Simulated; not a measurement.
# How well the gap of LiCl (Fm-3m) can be computed, part 2 of 3

Wanted: the gap of LiCl (Fm-3m) by functionals, hybrids and G0W0, carried to the basis limit, with what remains uncertain.

Density functionals, hybrids, G0W0, plane waves, PAW. Known limits of the many-body steps: not at the basis limit; coarse k mesh.

So far. Step 6 (PBE0): The gap stands +2.11 eV against PBE. Step 7 (DDH-PBE0): The gap stands +2.87 eV against PBE; the share of exchange is 0.339, one over an ε∞ of 2.9.

In doubt: masses and optical values from hybrid runs of this build are listed as unsure (step 13), which bears on the screening that GW takes from such a start.

## Step 8: Dielectric tensor

The response to a uniform field gives ε∞, a yardstick for the screening that GW builds on its mesh.

This step: dielectric response by perturbation theory, PBE, plane waves, PAW; PAW set soft_1.

input.yaml reads:

```yaml
crystal:
  lattice:
    - [0.0, 2.5715, 2.5715]
    - [2.5715, 0.0, 2.5715]
    - [2.5715, 2.5715, 0.0]
  atoms:
    - { symbol: Li, position: [0.0, 0.0, 0.0] }
    - { symbol: Cl, position: [0.5, 0.5, 0.5] }
kpoints:
  mp_grid: { grid: [8, 8, 8] }
hamiltonian:
  xc: pbe
  pseudopotentials: { kind: paw, paw: { folder: soft_1 } }
scf:
  occupations: { method: fixed }
dielectric: {}
```

On the command line:

```sh
dft run input.yaml --threads 24 --pin off --max-ram 82944MiB --backend cuda --events-out ev --progress --plain --runs-dir out --devices 1 --max-vram 78GiB
```

Numbers of over 12 decimals in the logs are rounded to 6 here.

Output:

```text
GPUs: using 1 of 1 available (devices: 1).
[...]
GPU FFT provider: cuFFT
GPU libraries: cuBLAS 13.8.1, cuFFT 12.4.0, cuSOLVER 12.3.2
[...]
Crystal: 2 atoms, lattice volume = 34.009 Å³
Basis set: ecut = 420 eV, 645 PW (Γ), exchange–correlation on 50×50×50 points (8 copies of the dense FFT grid, shifted against one another)
Bands: 9, of which v1, the nominal top of the filled ones, is band 5 counted from 1 (4 counted from 0)
Symmetry: 48 space group operations
k-points: 59 of 512 (irreducible under 8 space group operations, time reversal used)
[...]
GPU buffer pool allocated for 15625 grid points (all kernels)
[...]
SCF iter   1: F=—  HF=-1287.810967 eV  |F-HF|=—  |Δ(HF+E_count)|=         —  Δρ=2.86e-2  dr2=1.93e-1  ethr=3.10e-3  ⟨swp⟩=4.7  Hψ=3576  notcnv=0  defer=103
[...]
SCF iter   7: F=-1287.835163 eV  HF=-1287.835163 eV  |F-HF|=1.34e-10  |Δ(HF+E_count)|=   9.40e-9  Δρ=5.35e-7  dr2=4.60e-11  ethr=1.00e-12  ⟨swp⟩=4.1  Hψ=3454  notcnv=0
SCF 1 converged in 7 iterations: F = -1287.835163 eV  dr2 = 4.60e-11
[...]
the response reads at least the filled bands of the reference SCF and the lowest empty band at each k-point, and that SCF's band table does not vouch for those bands. The notice of the band table in this run's record says why
[...]
DFPT response loops at Γ: preconditioner auto → none (the input reference at scf.mixing.eps_inf says where Resta's filter doesn't serve); β = 0.50; Broyden in place of MSR1
SCF converged after 7 iterations
Free energy (F): -1287.835163 eV
[...]
Internal energy: -1287.835163 eV  (E = F + TS)
E sigma→0 (E₀):  -1287.835163 eV
Fermi energy:    1.617948 eV
[...]
--- Band table (eV; the first three rows and the last of 59) ---
[...]
--- Dielectric response (ions clamped): 1 representative field direction + reference, on 59 of 512 k-points (Σ response iterations 6) ---
  k mesh reduced under 8 symmetry operations, with k and −k counted as one. Each operation leaves every solved perturbation unchanged. A smaller set is not considered because the run solves the response to a homogeneous field
  ε∞ (high-frequency dielectric tensor):
        2.948856    -0.000000    -0.000000
        0.000000     2.948856    -0.000000
        0.000000     0.000000     2.948856
  Born effective charges Z* (e; rows j = field, columns β = displacement):
    site 0:
         1.18630    0.00000   -0.00000
        -0.00000    1.18630    0.00000
         0.00000   -0.00000    1.18630
    site 1:
        -1.18630   -0.00000    0.00000
         0.00000   -1.18630   -0.00000
         0.00000    0.00000   -1.18630
  Z* charge neutrality: 4.677e-5 e pre-enforcement
  k-mesh period / interband length: 29.1 Å / 1.26 Å = 23.08 at k = (0.0000, 0.0000, -0.5000), direct gap 6.989 eV — 14 or more, which is no proof of convergence
```

Wall time 1.2 s (1 × NVIDIA GB200 (shared by 2 runs) with 24 threads of Arm Neoverse V2, shared host); peak memory 1 GiB; 5.5 s of CPU time.

One over ε∞ averages 0.34, above the quarter of exact exchange in PBE0, which should therefore fall short.

High-frequency dielectric tensor:

```
2.95 0.00 0.00
0.00 2.95 0.00
0.00 0.00 2.95
```

## Step 9: G0W0, 6×6×6 mesh, 35 empty bands, screening to 60 eV, PAW set soft_1 files

G0W0 replaces the xc potential by the self-energy, built once from these orbitals. Only a window of levels is corrected, while the sums run over the empty bands that the input names. This step takes PAW set soft_1 files.

This step: G0W0 on PBE, plane waves, PAW; PAW set soft_1.

input.yaml, the sections that differ from step 8:

```yaml
kpoints:
  mp_grid: { grid: [6, 6, 6] }
gw:
  n_empty_bands: 35
  ecut_chi: 60
  qp_bands: [v2, c2]
  qp_kpoints: band_edges
  screening: { model: contour_deformation }
# crystal, hamiltonian, scf: as in step 8
# dielectric: removed
```

Output:

```text
GPUs: using 1 of 1 available (devices: 1).
[...]
GPU FFT provider: cuFFT
GPU libraries: cuBLAS 13.8.1, cuFFT 12.4.0, cuSOLVER 12.3.2
[...]
Crystal: 2 atoms, lattice volume = 34.009 Å³
Basis set: ecut = 420 eV, 645 PW (Γ)
Bands: 9, of which v1, the nominal top of the filled ones, is band 5 counted from 1 (4 counted from 0)
Symmetry: 48 space group operations
[...]
k-points: 16 of 216
[...]
1     7     12.4373    -4.7369    -3.7676    -9.8247  0.8351    13.7747    13.7575  root
[...]
14     4     -0.0878   -19.5250     3.1169   -14.7882  0.7992    -1.7375    -1.7076  root
    14     5      0.8447   -20.5250     2.9750   -16.0801  0.8044    -0.6467    -0.6251  root
    14     6     10.4843    -4.9332    -3.6212    -9.7713  0.8418    11.7136    11.7012  root
    14     7     10.8893    -5.2215    -3.6155   -10.1802  0.8402    12.2480    12.2324  root
[key lines of the parts left out:]
SCF converged after 6 iterations
Free energy (F): -1287.835037 eV
Fermi energy:    1.618253 eV
```

Run time: 2.6 s. Hardware: 1 × NVIDIA GB200 (shared by 2 runs) with 24 threads; peak memory 1.1 GiB.

This step gave:

```yaml
bands_summed: 40
rpa_eps_infinity_on_this_mesh_eigenvalues: 2.762, 2.762, 2.762
plane_waves_in_the_screening_matrix: 27
g0w0_gap_on_the_mesh: 8.493 eV
k_of_the_valence_top: 0, 0, 0
k_of_the_conduction_bottom: 0, 0, 0
starting_gap_on_the_mesh: 6.287 eV
least_direct_g0w0_gap_on_the_computed_points: 8.493 eV
```

The gap on the mesh goes from 6.29 eV to 8.49 eV, a correction of +2.21 eV. Between the two edge states, bare exchange in place of the xc potential would open the gap by 8.56 eV, and correlation takes back 6.36 eV.

## Step 10: G0W0, 6×6×6 mesh, 101 empty bands, screening to 120 eV, PAW set soft_1 files

Bands and screening cutoff are moved together, since each hides the error of the other.

Edit input.yaml of step 9 so:

```diff
@@ -16,4 +16,4 @@
 gw:
-  n_empty_bands: 35
-  ecut_chi: 60
+  n_empty_bands: 101
+  ecut_chi: 120
   qp_bands: [v2, c2]
```

Output:

```text
GPUs: using 1 of 1 available (devices: 1).
[...]
GPU FFT provider: cuFFT
GPU libraries: cuBLAS 13.8.1, cuFFT 12.4.0, cuSOLVER 12.3.2
[...]
Crystal: 2 atoms, lattice volume = 34.009 Å³
Basis set: ecut = 420 eV, 645 PW (Γ)
Bands: 9, of which v1, the nominal top of the filled ones, is band 5 counted from 1 (4 counted from 0)
Symmetry: 48 space group operations
[...]
k-points: 16 of 216
[...]
1     7     12.4373    -4.7369    -3.9995    -9.8247  0.8328    13.5370    13.5257  root
[...]
14     4     -0.0878   -19.5250     2.8523   -14.7882  0.7935    -2.0135    -1.9723  root
    14     5      0.8447   -20.5250     2.6679   -16.0801  0.7980    -0.9645    -0.9322  root
    14     6     10.4843    -4.9332    -3.8202    -9.7713  0.8396    11.5106    11.5021  root
    14     7     10.8893    -5.2215    -3.8318   -10.1802  0.8380    12.0268    12.0162  root
[key lines of the parts left out:]
SCF converged after 6 iterations
Free energy (F): -1287.835037 eV
Fermi energy:    1.618253 eV
```

Wall time 2.6 s (1 × NVIDIA GB200 (shared by 2 runs) with 24 threads); peak memory 1.1 GiB; 9.5 s of CPU time.

This step gave:

```
bands summed                                 : 106
RPA ε∞ on this mesh (eigenvalues)            : 2.751, 2.751, 2.751
plane waves in the screening matrix          : 113
G0W0 gap on the mesh                         : 8.712 eV
k of the valence top                         : 0, 0, 0
k of the conduction bottom                   : 0, 0, 0
starting gap on the mesh                     : 6.287 eV
least direct G0W0 gap on the computed points : 8.712 eV
```

Against the run with 6×6×6 mesh, 35 empty bands, screening to 60 eV, PAW set soft_1 files, the gap moves by +0.22 eV.

## Step 11: G0W0, 6×6×6 mesh, 218 empty bands, screening to 200 eV, PAW set soft_1 files

Edit input.yaml of step 10 so:

```diff
@@ -16,4 +16,4 @@
 gw:
-  n_empty_bands: 101
-  ecut_chi: 120
+  n_empty_bands: 218
+  ecut_chi: 200.0
   qp_bands: [v2, c2]
```

Output:

```text
GPUs: using 1 of 1 available (devices: 1).
[...]
GPU FFT provider: cuFFT
GPU libraries: cuBLAS 13.8.1, cuFFT 12.4.0, cuSOLVER 12.3.2
[...]
Crystal: 2 atoms, lattice volume = 34.009 Å³
Basis set: ecut = 420 eV, 645 PW (Γ)
Bands: 9, of which v1, the nominal top of the filled ones, is band 5 counted from 1 (4 counted from 0)
Symmetry: 48 space group operations
[...]
k-points: 16 of 216
[...]
GPU buffer pool allocated for 15625 grid points (all kernels)
[...]
SCF iter   1: F=—  HF=-1287.810735 eV  |F-HF|=—  |Δ(HF+E_count)|=         —  Δρ=2.86e-2  dr2=1.93e-1  ethr=3.10e-3  ⟨swp⟩=4.6  Hψ=977  notcnv=0  defer=24
[...]
SCF iter   6: F=-1287.835037 eV  HF=-1287.835037 eV  |F-HF|=3.50e-9  |Δ(HF+E_count)|=   1.00e-6  Δρ=6.66e-6  dr2=1.11e-8  ethr=1.00e-9  ⟨swp⟩=4.6  Hψ=827  notcnv=0
SCF 1 converged in 6 iterations: F = -1287.835037 eV  dr2 = 1.11e-8
[...]
G₀W₀ screening: q 1/16
[... further progress lines ...]
[...]
SCF converged after 6 iterations
Free energy (F): -1287.835037 eV
[...]
Internal energy: -1287.835037 eV  (E = F + TS)
E sigma→0 (E₀):  -1287.835037 eV
Fermi energy:    1.618253 eV
[...]
--- Band table (eV; the first three rows and the last of 16) ---
[...]
0     4      1.6183   -21.2758     2.2968   -17.1004  0.7989    -0.2935    -0.2602  root
     0     5      1.6183   -21.2758     2.2968   -17.1004  0.7989    -0.2935    -0.2602  root
     0     6      7.9053    -6.2149    -3.7186   -10.6043  0.8447     8.5792     8.5761  root
     0     7     13.4050    -4.5248    -4.1435    -9.7905  0.8327    14.5395    14.5272  root
     1     4      1.5501   -21.2283     2.3139   -17.0257  0.7986    -0.3723    -0.3384  root
     1     5      1.5501   -21.2283     2.3139   -17.0257  0.7986    -0.3723    -0.3384  root
     1     6      8.5953    -6.2434    -3.7862   -10.7603  0.8415     9.3298     9.3259  root
     1     7     12.4373    -4.7369    -4.0913    -9.8247  0.8322    13.4432    13.4339  root
     2     4      1.4244   -21.1615     2.3476   -16.9064  0.7981    -0.5182    -0.4831  root
     2     5      1.4244   -21.1615     2.3476   -16.9064  0.7981    -0.5182    -0.4831  root
     2     6      8.6527    -4.8774    -3.6801    -9.3258  0.8473     9.4252     9.4210  root
     2     7     11.5823    -3.9795    -3.9930    -9.1030  0.8400    12.7238    12.7128  root
     3     4      1.3663   -21.1398     2.3637   -16.8596  0.7978    -0.5859    -0.5502  root
     3     5      1.3663   -21.1398     2.3637   -16.8596  0.7978    -0.5859    -0.5502  root
     3     6      8.3552    -4.5752    -3.5988    -8.9339  0.8499     9.1191     9.1152  root
     3     7     11.0510    -3.9588    -3.9045    -8.9813  0.8430    12.1791    12.1690  root
     4     4      1.3173   -20.9420     2.3663   -16.6606  0.7979    -0.6337    -0.5977  root
     4     5      1.3173   -20.9420     2.3663   -16.6606  0.7979    -0.6337    -0.5977  root
     4     6      9.0953    -6.8184    -3.8668   -11.4481  0.8367     9.8627     9.8583  root
     4     7     11.9892    -4.0382    -3.9055    -8.8784  0.8403    12.9313    12.9238  root
     6     4      0.7392   -20.2645     2.4716   -15.8237  0.7963    -1.2708    -1.2300  root
     6     5      1.1310   -20.8385     2.4135   -16.4850  0.7971    -0.8468    -0.8091  root
     6     6      9.3234    -5.0520    -3.7209    -9.6038  0.8442    10.1594    10.1543  root
     6     7     10.9062    -4.5855    -3.9094    -9.5694  0.8400    11.9901    11.9806  root
[...]
12     4      0.5330   -20.2753     2.5672   -15.7034  0.7944    -1.5156    -1.4717  root
    12     5      0.5330   -20.2753     2.5672   -15.7034  0.7944    -1.5156    -1.4717  root
    12     6      9.4324    -5.1182    -3.6932    -9.7537  0.8447    10.3814    10.3748  root
    12     7      9.8711    -3.9670    -3.5664    -8.3268  0.8499    10.6688    10.6644  root
    14     4     -0.0878   -19.5250     2.6870   -14.7882  0.7920    -2.1872    -2.1376  root
    14     5      0.8447   -20.5250     2.4754   -16.0801  0.7962    -1.1652    -1.1248  root
    14     6     10.4843    -4.9332    -3.9100    -9.7713  0.8390    11.4194    11.4124  root
    14     7     10.8893    -5.2215    -3.9090   -10.1802  0.8373    11.9482    11.9390  root
```

It took 2.8 s on 1 × NVIDIA GB200 (shared by 2 runs) with 24 threads; peak memory 1.2 GiB.

Numbers from this step:

* bands summed: 223
* RPA ε∞ on this mesh (eigenvalues): 2.750, 2.750, 2.750
* plane waves in the screening matrix: 229
* q-points in the mesh: 216
* G0W0 gap on the mesh: 8.836 eV
* k of the valence top: 0, 0, 0
* k of the conduction bottom: 0, 0, 0
* starting gap on the mesh: 6.287 eV
* Z at the valence top: 0.7989
* Z at the conduction bottom: 0.8447
* least direct G0W0 gap on the computed points: 8.836 eV

Against the run with 6×6×6 mesh, 101 empty bands, screening to 120 eV, PAW set soft_1 files, the gap moves by +0.12 eV.

Limits: finite bands, cutoff and mesh. v1 is the top filled band, c1 the lowest empty one. Levels before and after the correction, in eV, zero at the valence-band top of each column:

|  | conduction bottom | valence top |
| --- | --- | --- |
| Kohn-Sham | 6.29 | 0.00 |
| G0W0 | 8.84 | 0.00 |

|  | level | occupation | energy (eV) |
| --- | --- | --- | --- |
| Kohn-Sham | Γ v2-v1 | 2 | 0.000 |
| Kohn-Sham | Γ c1 | 0 | 6.287 |
| Kohn-Sham | Γ c2 | 0 | 11.787 |
| G0W0 | Γ v2-v1 | 2 | 0.000 |
| G0W0 | Γ c1 | 0 | 8.836 |
| G0W0 | Γ c2 | 0 | 14.787 |

The parts of the quasiparticle energy at the two band edges (eV; QP = start + Σx + Σc − Vxc):

| run | edge | start | Σx | Σc | Vxc | Z | QP |
| --- | --- | --- | --- | --- | --- | --- | --- |
| 40 bands | valence top | 1.62 | -21.28 | 2.86 | -17.10 | 0.81 | 0.30 |
| 40 bands | conduction bottom | 7.91 | -6.21 | -3.50 | -10.60 | 0.85 | 8.80 |
| 106 bands | valence top | 1.62 | -21.28 | 2.51 | -17.10 | 0.80 | -0.04 |
| 106 bands | conduction bottom | 7.91 | -6.21 | -3.62 | -10.60 | 0.85 | 8.67 |
| 223 bands | valence top | 1.62 | -21.28 | 2.30 | -17.10 | 0.80 | -0.26 |
| 223 bands | conduction bottom | 7.91 | -6.21 | -3.72 | -10.60 | 0.84 | 8.58 |

## Step 12: G0W0@PBE, 4×4×4 mesh, 101 empty bands, screening to 120 eV, PAW set soft_1 files

A second mesh at equal bands and cutoff isolates the sampling error. Bands and cutoff differ from the step before, so it is read against an earlier run that matches them.

Edit input.yaml of step 11 so:

```diff
@@ -9,3 +9,3 @@
 kpoints:
-  mp_grid: { grid: [6, 6, 6] }
+  mp_grid: { grid: [4, 4, 4] }
 hamiltonian:
@@ -16,4 +16,4 @@
 gw:
-  n_empty_bands: 218
-  ecut_chi: 200.0
+  n_empty_bands: 101
+  ecut_chi: 120
   qp_bands: [v2, c2]
```

Output:

```text
GPUs: using 1 of 1 available (devices: 1).
[...]
GPU FFT provider: cuFFT
GPU libraries: cuBLAS 13.8.1, cuFFT 12.4.0, cuSOLVER 12.3.2
[...]
Crystal: 2 atoms, lattice volume = 34.009 Å³
Basis set: ecut = 420 eV, 645 PW (Γ)
Bands: 9, of which v1, the nominal top of the filled ones, is band 5 counted from 1 (4 counted from 0)
Symmetry: 48 space group operations
[...]
k-points: 8 of 64
[...]
1     7     12.2225    -3.9985    -4.0495    -9.2507  0.8354    13.4389    13.4252  root
[...]
6     4      0.5383   -20.3064     2.7866   -15.7016  0.7955    -1.3157    -1.2799  root
     6     5      0.5383   -20.3064     2.7866   -15.7016  0.7955    -1.3157    -1.2799  root
     6     6      9.4344    -5.0914    -3.6786    -9.7515  0.8434    10.4234    10.4159  root
     6     7      9.8742    -3.9316    -3.5479    -8.3232  0.8481    10.7231    10.7179  root
[key lines of the parts left out:]
SCF converged after 6 iterations
Free energy (F): -1287.828807 eV
Fermi energy:    1.624262 eV
```

It took 1.5 s on 1 × NVIDIA GB200 (shared by 2 runs) with 24 threads; peak memory 1.1 GiB.

This step gave:

```
bands summed                                 : 106
RPA ε∞ on this mesh (eigenvalues)            : 2.831, 2.831, 2.831
plane waves in the screening matrix          : 113
G0W0 gap on the mesh                         : 8.713 eV
k of the valence top                         : 0, 0, 0
k of the conduction bottom                   : 0, 0, 0
starting gap on the mesh                     : 6.285 eV
least direct G0W0 gap on the computed points : 8.713 eV
```

Against the run with 6×6×6 mesh, 101 empty bands, screening to 120 eV, PAW set soft_1 files, the gap moves by +0.0004 eV.

## Step 13: G0W0@HSE06, 6×6×6 mesh, 101 empty bands, screening to 120 eV, PAW set soft_1 files

The same correction from a different start measures what one shot leaves open.

This step: G0W0 on HSE06, plane waves, PAW; PAW set soft_1.

Edit input.yaml of step 12 so:

```diff
@@ -9,5 +9,5 @@
 kpoints:
-  mp_grid: { grid: [4, 4, 4] }
+  mp_grid: { grid: [6, 6, 6] }
 hamiltonian:
-  xc: pbe
+  xc: hse06
   pseudopotentials: { kind: paw, paw: { folder: soft_1 } }
```

Output:

```text
GPUs: using 1 of 1 available (devices: 1).
[...]
Crystal: 2 atoms, lattice volume = 34.009 Å³
Basis set: ecut = 420 eV, 645 PW (Γ)
Bands: 9, of which v1, the nominal top of the filled ones, is band 5 counted from 1 (4 counted from 0)
Symmetry: 48 space group operations
[...]
k-points: 16 of 216
[...]
1     5      0.5850   -21.2277     2.1893   -17.9666  0.8265    -0.4945    -0.4867  root
     1     6      9.0514    -6.0301    -3.4770   -10.1478  0.8625     9.6944     9.6921  root
     1     7     13.0054    -4.5740    -3.6919    -9.0684  0.8554    13.8123    13.8078  root
[...]
14     4     -1.1650   -19.6274     2.4425   -15.9651  0.8206    -2.3969    -2.3848  root
    14     5     -0.1732   -20.5634     2.2984   -17.1197  0.8242    -1.3280    -1.3184  root
    14     6     11.0023    -4.7826    -3.5571    -9.1086  0.8606    11.7748    11.7712  root
    14     7     11.4332    -5.0361    -3.5506    -9.4434  0.8596    12.2945    12.2899  root
```

Wall time 6.4 s (1 × NVIDIA GB200 (shared by 2 runs) with 24 threads); peak memory 1.3 GiB; 26 s of CPU time.

This step gave:

```yaml
bands_summed: 106
rpa_eps_infinity_on_this_mesh_eigenvalues: 2.471, 2.471, 2.471
plane_waves_in_the_screening_matrix: 113
g0w0_gap_on_the_mesh: 9.336 eV
k_of_the_valence_top: 0, 0, 0
k_of_the_conduction_bottom: 0, 0, 0
starting_gap_on_the_mesh: 7.677 eV
least_direct_g0w0_gap_on_the_computed_points: 9.336 eV
```

Against the run with 6×6×6 mesh, 101 empty bands, screening to 120 eV, PAW set soft_1 files on PBE, the gap moves by +0.62 eV, while the start moved by +1.39 eV.

(Part 2 of 3 ends here.)

[Paths, hosts, dates, memory and timing lines, banners, echoed tables and standing remarks are left out of the program output.]

[Logs are printed without paths, hosts, clocks, repeated set-up lines and the standing remarks that a program may print on its own settings, such as how far it seeks lower states.]

[Runs of the session that timed out or met a known fault of the program may be left out.]

[Cells called generated may have been cut or substituted from an entry of the Crystallography Open Database or the Materials Project.]

[Hosts, paths, dates, database ids (printed as entryN), source tags and the programs' standing remarks are cut or masked in the printed files.]
